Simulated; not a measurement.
# From PBE to G0W0: SiC (F-43m)

Wanted: the gap of SiC (F-43m) with a many-body correction, and the time that it takes.

Calculated with an electronic-structure code; PBE, then G0W0 on it, plane waves, PAW.

**The experiments to reproduce.**

- Gap 2.4 eV: Tauc optical (indirect) gap of annealed polycrystalline 3C-SiC; UV-VIS spectroscopic ellipsometry, Tauc analysis; film (CVD ultrathin polycrystalline film, annealed, about 5 nm grains) (“On-Demand CMOS-Compatible Fabrication of Ultrathin Self-Aligned SiC Nanowire Arrays”, 2018, pmc:6267454).

- Gap 2.39 eV: band gap at cryogenic temperature; bulk crystal (literature value) (quoted in “Silicon carbide diodes for neutron detection”, 2020, arxiv:2009.14696).

### 1. The starting structure

The structure is cubic, space group F-43m (No. 216). The conventional cell has a = 4.358 Å, b = 4.358 Å, c = 4.358 Å, α = 90.00°, β = 90.00°, γ = 90.00°. Si has 4 C at 1.89 Å nearest. Nearest to C lie 4 Si at 1.89 Å. Farther neighbours are not listed.

Coordinates:

```cif
data_structure
_symmetry_space_group_name_H-M 'P 1'
_symmetry_Int_Tables_number 1
_cell_length_a 3.0816
_cell_length_b 3.0816
_cell_length_c 3.0816
_cell_angle_alpha 60.000
_cell_angle_beta 60.000
_cell_angle_gamma 60.000
_cell_volume 20.69
loop_
_atom_site_label
_atom_site_type_symbol
_atom_site_fract_x
_atom_site_fract_y
_atom_site_fract_z
_atom_site_occupancy
Si1 Si 0.00000 0.00000 0.00000 1
C2 C 0.25000 0.25000 0.25000 1
```

The cell and positions come from the Crystallography Open Database and are kept as given unless a step says otherwise.

### 2. Bands along the symmetry lines

Levels along a band path and on the mesh show where this functional puts the band edges.

This step: DFT, PBE, plane waves, PAW; PAW set soft_1.

input.yaml

```yaml
crystal:
  lattice:
    - [0.0, 2.179, 2.179]
    - [2.179, 0.0, 2.179]
    - [2.179, 2.179, 0.0]
  atoms:
    - { symbol: Si, position: [0.0, 0.0, 0.0] }
    - { symbol: C, position: [0.25, 0.25, 0.25] }
kpoints:
  mp_grid: { grid: [10, 10, 10] }
  band_path:
    path:
      - [[0.0, 0.0, 0.0], [-0.5, -0.5, 0.0], [-0.375, -0.375, 0.25]]
      - [[-0.375, 0.0, 0.375], [0.0, 0.0, 0.0], [0.0, 0.0, 0.5], [-0.5, -0.25, 0.25], [-0.5, -0.5, 0.0]]
    npoints: 10
hamiltonian:
  xc: pbe
  pseudopotentials: { kind: paw, paw: { folder: soft_1 } }
scf:
  occupations: { method: fermi_dirac, width: 0.02 }
  n_extra_bands: 4
output:
  eigenvalues: true
  write_density: true
  write_potential: true
  elf: true
  volumetric_format: npy
```

Launch:

```console
> dft run input.yaml --threads 3 --pin off --max-ram 92160MiB --backend cuda --events-out ev --progress --plain --runs-dir out --devices 1 --max-vram 13GiB
```

Numbers of over 12 decimals in the logs are rounded to 6 here.

Log:

```text
scf.n_extra_bands = 4 over 4 filled bands (N_el = 8.0): the run solves 8 bands
GPUs: using 1 of 1 available (devices: 1).
Engine: dft, x86_64-unknown-linux-gnu
Pseudopotentials: kind: paw
Pseudopotential: Si, paw, valence charge 4, recommended cutoff 420 eV (normal), soft_1/Si.paw
Pseudopotential: C, paw, valence charge 4, recommended cutoff 420 eV (normal), soft_1/C.paw
Functional definition: PBE
  parameter kappa = 0.804
  parameter beta = 0.066725
  exchange = pbe_x(kappa = kappa, mu = beta*pi^2/3)
  correlation = pbe_c(beta = beta)
device memory: the entry about to start is reckoned to put 1.0 GiB on a device that reports 64.9 GiB free (of which the cap on the GPU budget leaves the run 13.0 GiB)
GPU FFT provider: cuFFT
GPU libraries: cuBLAS 13.8.2, cuFFT 12.4.0, cuSOLVER 12.3.4
Crystal: 2 atoms, lattice volume = 20.692 Å³
Basis set: ecut = 420 eV, 411 PW (Γ)
Bands: 8, of which v1, the nominal top of the filled ones, is band 4 counted from 1 (3 counted from 0)
Symmetry: 24 space group operations
Space group: F-43m (ITA 216), of the structure as read, at distance tolerance 2.7e-5 Å
k-points: 47 of 1000 (time reversal used)
Non-local potential: Si, projectors of the file, l = 0: 2, l = 1: 2, l = 2: 1
Non-local potential: C, projectors of the file, l = 0: 2, l = 1: 2, l = 2: 1
PAW form: soft (Blöchl's): semilocal exchange-correlation on the pseudo side does not see the compensation charge
PAW one-centre angular grid: Si, 110 points (default); XC on 64 Gauss nodes
PAW one-centre angular grid: C, 110 points (default); XC on 64 Gauss nodes
Initial density: superposition of atomic densities (chi_scale 0.1, normalization cell, long waves kept (reshape's long-wave potential 0.00 eV rms))
Initial wavefunctions: pseudopotential atomic-orbital guess
GPU buffer pool allocated for 13824 grid points (all kernels)
GPU transforms: local potential and band sums: pruned to the plane-wave sphere, on 24×24×24
Functional: x = pbe(κ = 0.804, μ = 0.219515), c = pbe(β = 0.066725)
SCF iter   1: F=—  HF=-888.656756 eV  |F-HF|=—  |Δ(HF+E_count)|=         —  Δρ=1.38e-1  dr2=4.85e0  ethr=3.10e-3  ⟨swp⟩=6.0  Hψ=3155  notcnv=0
preconditioner: auto → none  [insulator: Δε(μ)=3.270 eV  Ē_g=14.739 eV  σ=0.020 eV  W_gap=1.00  n_scr=0 (ndim 8)  ℏωp=23.1 eV  f_vac=0.000  D(μ)=0.00/eV (n_scr^D=0)  ε∞_Penn≈3.5]
SCF iter   2: F=—  HF=-887.238465 eV  |F-HF|=—  |Δ(HF+E_count)|=    1.42e0  Δρ=4.96e-2  dr2=3.18e-1  ethr=3.10e-3  ⟨swp⟩=3.1  Hψ=1302  notcnv=0
SCF iter   3: F=—  HF=-887.161629 eV  |F-HF|=—  |Δ(HF+E_count)|=   7.68e-2  Δρ=1.98e-2  dr2=4.20e-2  ethr=3.10e-3  ⟨swp⟩=2.1  Hψ=953  notcnv=0
SCF iter   4: F=—  HF=-887.159591 eV  |F-HF|=—  |Δ(HF+E_count)|=   2.04e-3  Δρ=1.36e-3  dr2=2.43e-4  ethr=5.25e-4  ⟨swp⟩=2.0  Hψ=564  notcnv=0
SCF iter   5: F=—  HF=-887.159692 eV  |F-HF|=—  |Δ(HF+E_count)|=   1.01e-4  Δρ=2.10e-4  dr2=3.03e-6  ethr=3.04e-6  ⟨swp⟩=2.4  Hψ=564  notcnv=0
SCF iter   6: F=—  HF=-887.159684 eV  |F-HF|=—  |Δ(HF+E_count)|=   7.92e-6  Δρ=3.90e-5  dr2=1.63e-7  ethr=1.25e-9  ⟨swp⟩=5.0  Hψ=1874  notcnv=0
SCF iter   7: F=-887.159684 eV  HF=-887.159684 eV  |F-HF|=6.19e-10  |Δ(HF+E_count)|=   3.40e-8  Δρ=4.72e-6  dr2=2.15e-9  ethr=1.25e-9  ⟨swp⟩=2.1  Hψ=971  notcnv=0
SCF 1 converged in 7 iterations: F = -887.159684 eV  dr2 = 2.15e-9
  greatest PAW one-centre occupation: 0.647 electrons in one spin orbital (limit 2), on the C atom at site 1 (counted from 0), in its partial waves of l = 0
device memory: the entry about to start is reckoned to put 0.6 GiB on a device that reports 65.1 GiB free (of which the cap on the GPU budget leaves the run 13.0 GiB)
NSCF: frozen V_eff on 62 k-points, pencils in batches of 32, up to order 40
SCF converged after 7 iterations
Free energy (F): -887.159684 eV
Harris-Foulkes:  -887.159684 eV  (|F-HF|=6.19e-10)
Internal energy: -887.159684 eV  (E = F + TS)
E sigma→0 (E₀):  -887.159684 eV
Fermi energy:    10.162257 eV
--- Per-component energies (eV) ---
  E_band       = 28.683526
  E_kinetic    = 133.356650
  E_local      = -95.415336  (includes V_loc(G=0)·N_el)
  E_nonlocal   = 45.159541
  E_hartree    = 31.828174
  E_xc         = -105.666454
  E_vxc        = -108.692444  (∫ρ·V_xc dr)
  E_paw        = -611.638530  (= ΣΔE_a)
  E_vpaw       = -9.381395  (= ΣTr[D̂ρ^β])
  E_aug_tail   = 0.000051  (compensation charges beyond the density's cutoff)
  E_ewald      = -284.783780
  E_smearing   = -0.000000  (= −TS)
  E_closure    = 0.000000  (closes the sum)
  Σ components = -887.159684   (vs F -887.159684, Δ=0.00e0)
--- Band table (eV; the first three rows and the last of 47) ---
  k-point 0: bands = ["-5.9263", "9.4816", "9.4816", "9.4816", "15.6867", "16.7875", "16.7875", "16.7875"]
  k-point 1: bands = ["-5.7310", "8.4723", "9.3477", "9.3477", "15.9553", "17.0301", "17.0301", "17.0552"]
  k-point 2: bands = ["-5.1538", "6.3519", "9.0402", "9.0402", "15.6744", "17.3885", "17.3885", "18.2476"]
  k-point 46: bands = ["-0.7013", "2.3427", "4.6840", "4.9056", "14.1656", "17.5374", "19.5009", "20.6791"]
```

Wall time 11 s (1 × NVIDIA H100 80GB HBM3 (shared by 6 runs) with 3 threads of AMD EPYC 7R13 (Zen 3), shared host); peak memory 0.85 GiB; 3.2 s of CPU time.

The column dr2 measures how far the density is from self-consistency, as an energy; F and HF (Harris–Foulkes) agree once it is small.

This step gave:

* filled bands: 4
* gap: 1.360 eV
* valence top at: Γ
* conduction bottom at: X
* least direct gap: 4.550 eV

Over mesh and path the gap is 1.360 eV, from k = Γ to k = (-0.500, -0.500, 0.000). The least direct gap found is 4.550 eV, at k = (-0.500, -0.500, 0.000).

The electronic bands at the labelled points (eV, zero at the top of the highest nominally filled band; v1 is the highest filled band, c1 the lowest empty one):

```tsv
point	v4	v3	v2	v1	c1	c2	c3	c4
Γ	-15.41	0.00	0.00	0.00	6.21	7.31	7.31	7.31
halfway	-13.81	-3.35	-1.93	-1.93	4.05	6.34	10.57	10.57
X	-10.39	-7.80	-3.19	-3.19	1.36	4.33	14.01	14.01
halfway	-10.34	-7.64	-4.23	-3.04	2.10	5.31	13.33	13.55
U	-10.39	-7.28	-5.54	-2.60	3.11	7.77	11.83	12.44
jump to K	-10.39	-7.28	-5.54	-2.60	3.11	7.77	11.83	12.44
halfway	-13.63	-4.48	-2.93	-0.54	6.77	7.82	8.25	9.04
Γ	-15.41	0.00	0.00	0.00	6.21	7.31	7.31	7.31
halfway	-14.21	-4.29	-0.61	-0.61	5.98	7.91	7.91	9.33
L	-11.84	-8.54	-1.05	-1.05	5.43	7.23	7.23	10.04
halfway	-11.19	-7.83	-3.71	-2.26	5.25	7.27	10.14	10.99
W	-10.16	-7.03	-4.99	-4.69	5.21	9.43	9.45	9.77
halfway	-10.28	-7.49	-4.07	-4.05	3.06	6.01	11.94	13.30
X	-10.39	-7.80	-3.19	-3.19	1.36	4.33	14.01	14.01
```

The electronic bands as a text plot (rows in eV, shown from -8.0 to 7.3 only):

```
    7.0 |+++ ++          +      ++++++++        +++++++
    6.3 |+++   +        +      +     +++++++                 +
    5.7 |   +   +                           ++++++++++        +
    5.1 |    ++  +     +     ++                       ++++++
    4.4 |         +++++     +                               +  ++
    3.8 |      +           +                                 +
    3.2 |       +        ++
    2.5 |        +      +                                     +
    1.9 |         ++   +                                       +
    1.2 |           +++                                         +
    0.6 |
    0.0 |**                      **********
   -0.7 |  **                  **   **     *****
   -1.3 |   ***              **   ***    *      *****
   -1.9 |      *           **    *        *        * *
   -2.6 |    ** **      ***       **                * **
   -3.2 |      *  ******        **         *         *  *      **
   -3.9 |                      *                      *       *
   -4.5 |       *      *     ** *           *          * *****
   -5.1 |        *      **  *  *             *          ****
   -5.8 |                 **
   -6.4 |         **         **               *
   -7.0 |                ****                           *****
   -7.7 |           *****                      *      **     ****
         Γ           X  U|K            Γ         L        W     X
```

ELF in the ac plane of a cell with a along [110], b along [-110] and c along [001] of the cube at fractional y = 0.000, with atoms of Si and C within 0.2 Å of it. It is the smooth field of the valence electrons, not physical close to the nuclei.

Ten even steps from '_' (0.02) to '@' (0.91), each cell a mean:
```
--**@@@@%%@@@@**--==%%@@%%%%@@%%==
==%%@@%%**%%@@%%==**@@@@**##@@@@**
==%%@@++..++@@##==**%%##::::%%%%**
::++##++--++##++::--**##----##**--
__::++######++::__..==######**==..
____--**##**--______..++####==..__
____..::--::__________..----..____
__________________________________
::::..______..::::::..________..::
==--::______::--==--::..____..::--
::::::::..::::::::::::::::::::::::
----++**++**++::--::==**++++**==::
```
Columns run along a (6.2 Å), rows up along c (4.4 Å), edges of the conventional cell, whose origin can differ from the input's. Atoms in or near the plane, at fractional coordinates: Si at (0.50, 0.00), Si at (0.00, 0.00), C at (0.75, 0.75), C at (0.25, 0.75).

Valence density in the ac plane of a cell with a along [110], b along [-110] and c along [001] of the cube at fractional y = 0.000, with atoms of Si and C within 0.2 Å of it. It is the smooth field of the valence electrons, not physical close to the nuclei.

Values in e/Å³, 7 rows by 16 columns, each cell a mean:
```
0.3 0.5 0.8 1.0 1.0 0.9 0.7 0.4 0.3 0.5 0.8 1.0 1.0 0.9 0.7 0.4
0.3 0.5 1.1 1.7 1.7 1.4 0.7 0.4 0.3 0.5 1.1 1.7 1.7 1.4 0.7 0.4
0.1 0.2 0.6 1.1 1.2 0.8 0.3 0.1 0.1 0.2 0.6 1.1 1.2 0.8 0.3 0.1
0.1 0.1 0.2 0.3 0.3 0.2 0.1 0.1 0.1 0.1 0.2 0.3 0.3 0.2 0.1 0.1
0.1 0.1 0.1 0.1 0.1 0.1 0.1 0.1 0.1 0.1 0.1 0.1 0.1 0.1 0.1 0.1
0.3 0.2 0.2 0.1 0.1 0.1 0.2 0.3 0.3 0.2 0.2 0.1 0.1 0.1 0.2 0.3
0.2 0.3 0.3 0.2 0.2 0.3 0.3 0.2 0.2 0.3 0.3 0.2 0.2 0.3 0.3 0.2
```
Columns run along a (6.2 Å), rows up along c (4.4 Å), edges of the conventional cell, whose origin can differ from the input's. Atoms in or near the plane, at fractional coordinates: Si at (0.50, 0.00), Si at (0.00, 0.00), C at (0.75, 0.75), C at (0.25, 0.75).

(Part 1 of 2 ends here.)

[Paths, hosts, dates, memory and timing lines, banners, echoed tables and standing remarks are left out of the program output.]

[Logs are printed without paths, hosts, clocks, repeated set-up lines and the standing remarks that a program may print on its own settings, such as how far it seeks lower states.]

[Runs of the session that timed out or met a known fault of the program may be left out.]

[Cells called generated may have been cut or substituted from an entry of the Crystallography Open Database or the Materials Project.]

[Hosts, paths, dates, database ids (printed as entryN), source tags and the programs' standing remarks are cut or masked in the printed files.]

[Where an RPA ε∞ is given, it is that of the G0W0 mesh and is not shown converged in it. Names of k-points follow the symmetry that the program found, which can be lower than the space group named. Band edges on a path are those of the sampled points; other points can move an edge, and change direct to indirect where valleys lie close.]

[Hybrid gaps are those of their k-mesh and are not shown converged in it.]
